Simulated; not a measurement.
# Elastic response of R-3 (COD entry) BaTiB2O6, displaced supercell (120 atoms), part 2 of 3

Aim: relax R-3 (COD entry) BaTiB2O6, displaced supercell (120 atoms), then change its volume and shape to read moduli from the stress.

Kohn-Sham DFT, PBE, PAW (set soft_2), plane waves.

The cell: 12 Ba, 12 Ti, 24 B and 72 O. Sampling is at Γ alone. Spin–orbit coupling is left out.

So far. Step 2 (Single point at the start): The r.m.s. force at the start is 1.1 eV/Å. Step 3 (Cell and atoms relaxed): The relaxation converged after 9 steps, with a largest force component of 0.0028 eV/Å.

### 4. Single point at the relaxed geometry

One more single point at the end of the walk gives the fuller output and checks the residual forces.

input.yaml

```yaml
crystal:
  lattice:
    - [10.0837, -0.00019, 0.00039]
    - [-5.04202, 8.7328, 0.00014]
    - [0.00064, 0.00064, 16.95211]
  atoms:
    - { symbol: Ba, position: [0.99976, 0.99998, 0.9998] }
    - { symbol: Ba, position: [0.33318, 0.1667, 0.33314] }
    - { symbol: Ba, position: [0.16648, 0.33333, 0.66649] }
    - { symbol: Ti, position: [0.16646, 0.33333, 0.16648] }
    - { symbol: Ti, position: [0.49986, 2.0e-05, 0.4998] }
    - { symbol: Ti, position: [0.33315, 0.16668, 0.83314] }
    [... 108 atom lines left out ...]
    - { symbol: O, position: [0.78674, 0.51258, 0.09811] }
    - { symbol: O, position: [0.98723, 0.77436, 0.0981] }
    - { symbol: O, position: [0.72546, 0.71307, 0.09806] }
    - { symbol: O, position: [0.62011, 0.67924, 0.4314] }
    - { symbol: O, position: [0.8206, 0.94102, 0.43142] }
    - { symbol: O, position: [0.55882, 0.87972, 0.43143] }
kpoints:
  mp_grid: { grid: [1, 1, 1] }
hamiltonian:
  xc: pbe
scf:
  occupations: { method: fermi_dirac, width: 0.025 }
output:
  forces: true
  stress: true
  populations: intrinsic
  dos:
    method: { smearing: { sigma: 0.15 } }
    de: 0.1
    projected: { site_lists: { B: [B], Ba: [Ba], O: [O], Ti: [Ti] } }
  eigenvalues: true
  write_density: true
  write_potential: true
  volumetric_format: npy
```

Started as:

```sh
$ dft run input.yaml --threads 4 --pin off --max-ram 8192MiB --backend cpu --events-out ev --progress --plain --runs-dir out
```

Numbers of over 12 decimals in the logs are rounded to 6 here.

The log of the run:

```text
[...]
Crystal: 120 atoms, lattice volume = 1492.769 Å³
Basis set: ecut = 420 eV, 29049 PW (Γ), exchange–correlation on 144×144×240 points (8 copies of the dense FFT grid, shifted against one another)
Bands: 504, of which v1, the nominal top of the filled ones, is band 384 counted from 1 (383 counted from 0)
Symmetry: 1 space group operations
[...]
k-points: 1
[...]
SCF iter   1: F=—  HF=-146146.329775 eV  |F-HF|=—  |Δ(HF+E_count)|=         —  Δρ=3.10e-3  dr2=1.42e-1  ethr=1.77e-3  ⟨swp⟩=7.0  Hψ=2351  notcnv=0  defer=29
[...]
SCF iter   9: F=-146146.335911 eV  HF=-146146.335911 eV  |F-HF|=1.31e-8  |Δ(HF+E_count)|=   5.31e-8  Δρ=1.51e-6  dr2=3.58e-8  ethr=1.30e-11  ⟨swp⟩=6.0  Hψ=3208  notcnv=0
SCF 1 converged in 9 iterations: F = -146146.335911 eV  dr2 = 3.58e-8
[...]
SCF converged after 9 iterations
Free energy (F): -146146.335911 eV
[...]
Internal energy: -146146.335911 eV  (E = F + TS)
E sigma→0 (E₀):  -146146.335911 eV
Fermi energy:    7.432252 eV
[...]
--- Forces (eV/Å), atoms counted from 1 ---
  atom   1  Ba     0.00111341    -0.00026286     0.00187716
  atom   2  Ba    -0.00042778    -0.00016396     0.00019566
  atom   3  Ba    -0.00058765     0.00027294    -0.00050737
  atom   4  Ti     0.00049105    -0.00066900     0.00124007
  atom   5  Ti    -0.00067462    -0.00186761     0.00302981
  atom   6  Ti     0.00105524    -0.00051913     0.00440336
  atom   7  B     -0.00096246    -0.00033967    -0.00218506
  atom   8  B      0.00094109     0.00038584    -0.00082395
  atom   9  B      0.00261197     0.00127584    -0.00034771
  atom  10  B      0.00125023    -0.00141133     0.00262674
  atom  11  B      0.00097878     0.00052663     0.00085963
  atom  12  B      0.00100027    -0.00103472    -0.00236013
  atom  13  O      0.00070300     0.00025090    -0.00072329
  atom  14  O      0.00038812     0.00058901    -0.00109101
[...]
atom 119  O      0.00021750     0.00040216     0.00075146
  atom 120  O     -0.00293109     0.00133159    -0.00056639
  max |Σ_I F_I| component: 4.23e-5 eV/Å
--- Stress (GPa, compression-positive) ---
        0.002206       0.001308      -0.001121
        0.001275      -0.000100      -0.001704
       -0.001122      -0.001701       0.019010
  P = ⅓ Tr σ = 0.0070 GPa (0.070 kbar)
--- Band table (eV) ---
[...]
--- intrinsic populations: 120 sites ---
  site symbol       q [e]
     0     Ba      8.1547
     1     Ba      8.1547
     2     Ba      8.1547
[...]
119      O      6.7057
  spilling = -0.000000 (of n_electrons = 768.000000)
```

The job ended after 13 s (4 threads of AMD EPYC 9R45, shared host; peak memory 2.4 GiB).

Numbers from this run:

- free energy: -146146.3359 eV
- free energy per atom: -1217.8861 eV/atom
- SCF cycles: 9
- pressure: 0.007038 GPa
- r.m.s. force component: 0.00133 eV/Å
- longest force: 0.00544 eV/Å
- Fermi energy: 7.432 eV
- gap (highest filled to lowest empty level): 2.553 eV

Intrinsic-atomic-orbital charges by element:

```tsv
element	coordination	atoms	mean charge (e)	spread	least	most
B	all	24	0.481	0	0.481	0.481
Ba	all	12	1.85	0	1.85	1.85
O	all	72	-0.706	1.0e-4	-0.706	-0.706
Ti	all	12	1.43	0	1.43	1.43
```

Density of states as counts of states in windows of 1 eV (from the Fermi level), total and the larger projections:

```tsv
from (eV)	to (eV)	total	O p	Ti d	B p	Ba p
-18	-12	0.0	0.0	0.0	0.0	0.0
-12	-11	72.0	2.8	0.1	0.6	67.8
-11	-9	0.0	0.0	0.0	0.0	0.0
-9	-8	1.2	0.9	0.0	0.0	0.0
-8	-7	29.8	20.8	2.4	0.3	0.1
-7	-6	68.0	47.4	6.5	7.1	0.4
-6	-5	82.5	60.3	1.7	13.3	0.9
-5	-4	30.0	22.1	4.0	2.5	0.3
-4	-3	75.3	64.1	6.5	1.2	0.6
-3	-2	92.5	86.5	2.1	0.6	0.7
-2	-1	52.6	50.3	0.8	0.2	0.2
-1	1	0.0	0.0	0.0	0.0	0.0
1	2	67.2	8.6	54.5	1.8	0.0
2	3	4.8	0.9	3.7	0.0	0.0
3	4	18.1	2.4	10.2	2.8	0.0
4	5	41.4	7.1	19.6	1.8	0.0
```

Between -26 and -18 eV lie 144 more states.

The stored curve holds about 648 of the 768 electrons; the rest, give or take the few that broadening carries across the Fermi level, lie in deeper levels below its range.

The levels nearest the highest filled one (over half full), pooled over k-points and spins:

```tsv
level less the highest filled one (eV)	occupation
-0.246	2
-0.246	2
-0.160	2
-0.151	2
-6.0e-4	2
0	2
2.55	0
2.58	0
2.58	0
2.79	0
2.79	0
2.79	0
```

Electrostatic potential energy in the ac plane at fractional y = 0.000, with atoms of Ba and Ti and B and O within 0.2 Å of it. With pseudopotentials it is smooth inside the atoms' cores, unlike the true potential.

Ten even steps from '0' (-34 eV) to '9' (12 eV), each cell a mean:
```
0147999999862001479999998620
6789853599987667898535999876
9999710289999999997102899999
9999988899999999999888999999
4689999999788546899999997885
0179999994124001799999941240
5799999998788657999999987886
9999998899999999999988999999
9999999899999999999998999999
9998789999999999987899999999
5786469999997657864699999976
0148999999972001489999999720
1258999999873112589999998741
7899999984378878999999843788
9999999998899999999999988999
9999998899999999999988999999
9999999899999999999998999999
3575689999997435756899999974
0252379999985002523799999850
6899999999998768999999999987
9999998668999999999986689999
9999995003999999999950039999
4578999768986445789997689864
0036899999851000378999998510
```
Columns run along a (10.1 Å; values clipped at the 3rd and 97th percentile), rows up along c (17.0 Å). Atoms in or near the plane, at fractional coordinates: Ba at (0.00, 0.00), Ti at (0.50, 0.50), B at (0.00, 0.23), B at (0.00, 0.77), O at (0.29, 0.10), O at (0.21, 0.90), Ba at (0.50, 0.00), Ti at (0.00, 0.50), B at (0.50, 0.23), B at (0.50, 0.77), O at (0.79, 0.10), O at (0.71, 0.90).

Valence density in the ac plane at fractional y = 0.000, with atoms of Ba and Ti and B and O within 0.2 Å of it. It is the smooth field of the valence electrons, not physical close to the nuclei.

Ten steps, logarithmic in the rise over the least value, from '0' (0.0 e/Å³) to '9' (7.8 e/Å³), each cell a mean:
```
5653222110245556532221102455
4322477642113443224776411134
0012589852000000125898520000
0001245421110000012444211100
3332111124544333321111245543
3443211247876434432112478764
3322110124544333221101245443
0000011111100000000111111000
0001111110000000011111100000
0135553111221101355531112211
4446763112233444467631122334
9853321011237998533210112379
9842110134446898421101344468
2222211257753222222112577532
0011111234431000111112344310
0000011111100000000111111000
1111111110001111111111100011
3456642111233334566421012333
3567753112344435677531123444
2233322111122222333221111222
0000124665210000001246642100
1000136997411110001369974211
5431124665334554311246643345
4553100111246545531001112465
```
Columns run along a (10.1 Å), rows up along c (17.0 Å). Atoms in or near the plane, at fractional coordinates: Ba at (0.00, 0.00), Ti at (0.50, 0.50), B at (0.00, 0.23), B at (0.00, 0.77), O at (0.29, 0.10), O at (0.21, 0.90), Ba at (0.50, 0.00), Ti at (0.00, 0.50), B at (0.50, 0.23), B at (0.50, 0.77), O at (0.79, 0.10), O at (0.71, 0.90).

The highest filled and lowest empty levels differ by 2.55 eV at Γ alone; the mesh holds the band edges only if they fold onto it, so the gap at this level can be narrower or closed. Mean intrinsic-atomic-orbital charges: B +0.48, Ba +1.85, O -0.71, Ti +1.43 e. The largest share in the top eV of filled states is O p (97 % of the projected weight), and in the lowest eV of empty states Ti d (82 % of the projected weight).

### 5. Volume -3 %

The relaxed cell is scaled evenly and the atoms are relaxed again; the stress at the end gives one point of P(V).

input.yaml, the sections that differ from step 4:

```yaml
crystal:
  lattice:
    - [9.98184, -0.00019, 0.00039]
    - [-4.99109, 8.64458, 0.00014]
    - [0.00063, 0.00063, 16.78086]
  atoms:
    [... the 120 atom lines of step 4 ...]
output:
  forces: true
  eigenvalues: true
  stress: true
relax:
  f_tol: 0.05
  max_steps: 70
# kpoints, hamiltonian, scf: as in step 4
```

The log of the run:

```text
Warning: output.stress: scf.convergence.dr2_threshold = 1e-7 eV (the SCF's general default) is looser than the 1.08e-8 eV advised for a printed stress (1e-10 eV for each atom of the cell: 120, of which 108 are counted). What an SCF threshold leaves in a stress goes as its square root, and in the free energy as the threshold itself, and one threshold admits the most on a small cell: [...]
[...]
Crystal: 120 atoms, lattice volume = 1447.985 Å³
Basis set: ecut = 420 eV, 28317 PW (Γ), exchange–correlation on 144×144×240 points (8 copies of the dense FFT grid, shifted against one another)
Bands: 504, of which v1, the nominal top of the filled ones, is band 384 counted from 1 (383 counted from 0)
Symmetry: 1 space group operations
[...]
k-points: 1
[...]
SCF iter   1: F=—  HF=-146145.659639 eV  |F-HF|=—  |Δ(HF+E_count)|=         —  Δρ=3.27e-3  dr2=1.54e-1  ethr=1.77e-3  ⟨swp⟩=7.0  Hψ=2351  notcnv=0  defer=32
[...]
SCF iter   6: F=-146145.663007 eV  HF=-146145.663007 eV  |F-HF|=3.02e-7  |Δ(HF+E_count)|=   8.79e-6  Δρ=1.27e-5  dr2=2.24e-6  ethr=2.91e-9  ⟨swp⟩=13.0  Hψ=2877  notcnv=0
SCF 1 converged in 6 iterations: F = -146145.663007 eV  dr2 = 2.24e-6
[...]
relax step   1: F+E_penalty+E_count = -146145.66300662 eV  Δ(F+E_penalty+E_count) = +0.000e0 eV  max|allowed force component| = 3.476e-1 eV/Å  Δτ_max = 0.0000 Å  (6 SCF iters, dr2 threshold 6.25e-5 eV, accepted)
[...]
relax step   2: F+E_penalty+E_count = -146145.80094516 eV  Δ(F+E_penalty+E_count) = -1.379e-1 eV  max|allowed force component| = 2.448e-1 eV/Å  Δτ_max = 0.0325 Å  (7 SCF iters, dr2 threshold 7.55e-6 eV, accepted)
[...]
relax step   3: F+E_penalty+E_count = -146145.86209644 eV  Δ(F+E_penalty+E_count) = -6.115e-2 eV  max|allowed force component| = 4.930e-2 eV/Å  Δτ_max = 0.0224 Å  (6 SCF iters, dr2 threshold 3.75e-6 eV, accepted)
[...]
relax step   4: F+E_penalty+E_count = -146145.86209716 eV  Δ(F+E_penalty+E_count) = -7.228e-7 eV  max|allowed force component| = 4.944e-2 eV/Å  Δτ_max = 0.0000 Å  (4 SCF iters, accepted)
SCF converged after 4 iterations
Free energy (F): -146145.862097 eV
[...]
Internal energy: -146145.862097 eV  (E = F + TS)
E sigma→0 (E₀):  -146145.862097 eV
Fermi energy:    7.804139 eV
[...]
--- Forces (eV/Å), atoms counted from 1 ---
  atom   1  Ba     0.00020750     0.00211344    -0.00125262
  atom   2  Ba    -0.00010931    -0.00224694    -0.00164245
  atom   3  Ba     0.00055042    -0.00074833     0.00072605
  atom   4  Ti    -0.00004508    -0.00047740    -0.00065371
  atom   5  Ti    -0.00067319    -0.00024042    -0.00071019
  atom   6  Ti    -0.00041075     0.00027062     0.00406592
  atom   7  B      0.00024374    -0.00023425     0.02337361
  atom   8  B     -0.00082950     0.00001227     0.02389702
  atom   9  B     -0.00045077    -0.00057903     0.02422796
  atom  10  B      0.00027468    -0.00036127    -0.02404279
  atom  11  B     -0.00003442    -0.00018361    -0.02197083
  atom  12  B      0.00004659    -0.00048702    -0.02210142
  atom  13  O      0.00769119    -0.04829958     0.00226618
  atom  14  O      0.03797454     0.03120936     0.00251886
[...]
atom 119  O     -0.03780101    -0.03181737    -0.00168364
  atom 120  O      0.04628641    -0.01683674    -0.00180571
  max |Σ_I F_I| component: 4.97e-6 eV/Å
--- Stress (GPa, compression-positive) ---
        4.078509       0.001258      -0.001326
        0.001232       4.078989      -0.001350
       -0.001327      -0.001347       2.593460
  P = ⅓ Tr σ = 3.5837 GPa (35.837 kbar)
--- Band table (eV) ---
[...]
--- Relaxed structure (4 steps of the walk, 4 accepted, 0 SCFs on fresh bases) ---
  F+E_penalty+E_count = -146145.86209716 eV   max|allowed force component| = 4.944e-2 eV/Å
  atoms:
    - { symbol: Ba, position: [0.999758, 0.999935, 0.999829] }
    - { symbol: Ba, position: [0.333186, 0.166724, 0.333161] }
    - { symbol: Ba, position: [0.166478, 0.333343, 0.666489] }
    - { symbol: Ti, position: [0.166471, 0.333329, 0.166477] }
[...]
- { symbol: O, position: [0.556726, 0.878280, 0.430725] }
```

Run time: 28 s. Hardware: 4 threads; peak memory 2.4 GiB.

The program notes that the SCF threshold is loose for the stress.

The relaxation converged after 4 steps, 0.199 eV below its start, with a largest force component of 0.049 eV/Å.

Volume -3 %: the energy stands 0.474 eV above that of the reference, at a pressure of 3.58 GPa.

### 6. Volume +3 %

The relaxed cell is scaled to another volume.

input.yaml, the sections that differ from step 5:

```yaml
crystal:
  lattice:
    - [10.18355, -0.00019, 0.00039]
    - [-5.09194, 8.81927, 0.00014]
    - [0.00065, 0.00065, 17.11996]
  atoms:
    [... the 120 atom lines of step 4 ...]
# kpoints, hamiltonian, scf, output, relax: as in step 5
```

The log of the run:

```text
[...]
Crystal: 120 atoms, lattice volume = 1537.552 Å³
Basis set: ecut = 420 eV, 30021 PW (Γ), exchange–correlation on 144×144×240 points (8 copies of the dense FFT grid, shifted against one another)
Bands: 504, of which v1, the nominal top of the filled ones, is band 384 counted from 1 (383 counted from 0)
Symmetry: 1 space group operations
[...]
k-points: 1
[...]
SCF iter   1: F=—  HF=-146145.718365 eV  |F-HF|=—  |Δ(HF+E_count)|=         —  Δρ=2.91e-3  dr2=1.26e-1  ethr=1.77e-3  ⟨swp⟩=7.0  Hψ=2351  notcnv=0  defer=35
[...]
SCF iter   5: F=—  HF=-146145.724941 eV  |F-HF|=—  |Δ(HF+E_count)|=   4.11e-4  Δρ=4.43e-5  dr2=4.09e-5  ethr=3.86e-8  ⟨swp⟩=2.0  Hψ=786  notcnv=0  defer=102
SCF iter   6: F=-146145.724956 eV  HF=-146145.724956 eV  |F-HF|=4.81e-7  |Δ(HF+E_count)|=   1.55e-5  Δρ=1.65e-5  dr2=5.19e-6  ethr=5.33e-9  ⟨swp⟩=16.0  Hψ=3089  notcnv=0
SCF 1 converged in 6 iterations: F = -146145.724956 eV  dr2 = 5.19e-6
[...]
relax step   1: F+E_penalty+E_count = -146145.72495645 eV  Δ(F+E_penalty+E_count) = +0.000e0 eV  max|allowed force component| = 3.179e-1 eV/Å  Δτ_max = 0.0000 Å  (6 SCF iters, dr2 threshold 6.25e-5 eV, accepted)
[...]
relax step   2: F+E_penalty+E_count = -146145.82763911 eV  Δ(F+E_penalty+E_count) = -1.027e-1 eV  max|allowed force component| = 3.007e-1 eV/Å  Δτ_max = 0.0369 Å  (7 SCF iters, dr2 threshold 6.31e-6 eV, accepted)
[...]
relax step   3: F+E_penalty+E_count = -146145.90838090 eV  Δ(F+E_penalty+E_count) = -8.074e-2 eV  max|allowed force component| = 7.445e-2 eV/Å  Δτ_max = 0.0262 Å  (6 SCF iters, dr2 threshold 5.65e-6 eV, accepted)
[...]
relax step   4: F+E_penalty+E_count = -146145.91364398 eV  Δ(F+E_penalty+E_count) = -5.263e-3 eV  max|allowed force component| = 3.026e-3 eV/Å  Δτ_max = 0.0026 Å  (7 SCF iters, accepted)
SCF converged after 7 iterations
Free energy (F): -146145.913644 eV
[...]
Internal energy: -146145.913644 eV  (E = F + TS)
E sigma→0 (E₀):  -146145.913644 eV
Fermi energy:    7.090167 eV
[...]
Σ components = -146145.913644   (vs F -146145.913644, Δ=0.00e0)
--- Forces (eV/Å), atoms counted from 1 ---
  atom   1  Ba     0.00033138    -0.00000666     0.00062421
  atom   2  Ba     0.00022281    -0.00011965    -0.00030202
  atom   3  Ba     0.00028177     0.00022429     0.00010479
  atom   4  Ti     0.00027361    -0.00022541    -0.00024132
[...]
atom 120  O     -0.00168988     0.00149811    -0.00015240
  max |Σ_I F_I| component: 5.32e-6 eV/Å
--- Stress (GPa, compression-positive) ---
       -3.569328       0.001498      -0.001215
        0.001459      -3.569064      -0.001223
       -0.001216      -0.001220      -2.000287
  P = ⅓ Tr σ = -3.0462 GPa (-30.462 kbar)
--- Band table (eV) ---
[...]
--- Relaxed structure (4 steps of the walk, 4 accepted, 0 SCFs on fresh bases) ---
  F+E_penalty+E_count = -146145.91364398 eV   max|allowed force component| = 3.026e-3 eV/Å
  atoms:
    - { symbol: Ba, position: [0.999800, 0.999998, 0.999818] }
    - { symbol: Ba, position: [0.333147, 0.166671, 0.333159] }
    - { symbol: Ba, position: [0.166474, 0.333320, 0.666484] }
    - { symbol: Ti, position: [0.166477, 0.333328, 0.166486] }
[...]
- { symbol: O, position: [0.560825, 0.881217, 0.432184] }
```

The job ended after 33 s (4 threads; peak memory 2.5 GiB).

The relaxation converged after 4 steps, 0.189 eV below its start, with a largest force component of 0.0030 eV/Å.

Volume +3 %: the energy stands 0.422 eV above that of the reference, at a pressure of -3.05 GPa.

### 7. Volume -6 %

The relaxed cell is scaled to another volume.

Input and log are left out; they have the form of those shown for this kind of step.

It took 29 s on 4 threads of AMD EPYC 9R45, shared host; peak memory 2.4 GiB.

The relaxation converged after 4 steps, 0.833 eV below its start, with a largest force component of 0.0098 eV/Å.

Volume -6 %: the energy stands 2.07 eV above that of the reference, at a pressure of 7.98 GPa.

### 8. Volume +6 %

The relaxed cell is scaled to another volume.

Input and log are left out; they have the form of those shown for this kind of step.

Wall time 35 s (4 threads of AMD EPYC 9R45, shared host); peak memory 2.6 GiB.

The relaxation converged after 4 steps, 0.729 eV below its start, with a largest force component of 0.0072 eV/Å.

Volume +6 %: the energy stands 1.63 eV above that of the reference, at a pressure of -5.61 GPa.

(Part 2 of 3 ends here.)

[Logs are printed without paths, hosts, clocks, repeated set-up lines and the standing remarks that a program may print on its own settings, such as how far it seeks lower states.]

[Hosts, paths, dates, database ids (printed as entryN), source tags and the programs' standing remarks are cut or masked in the printed files.]
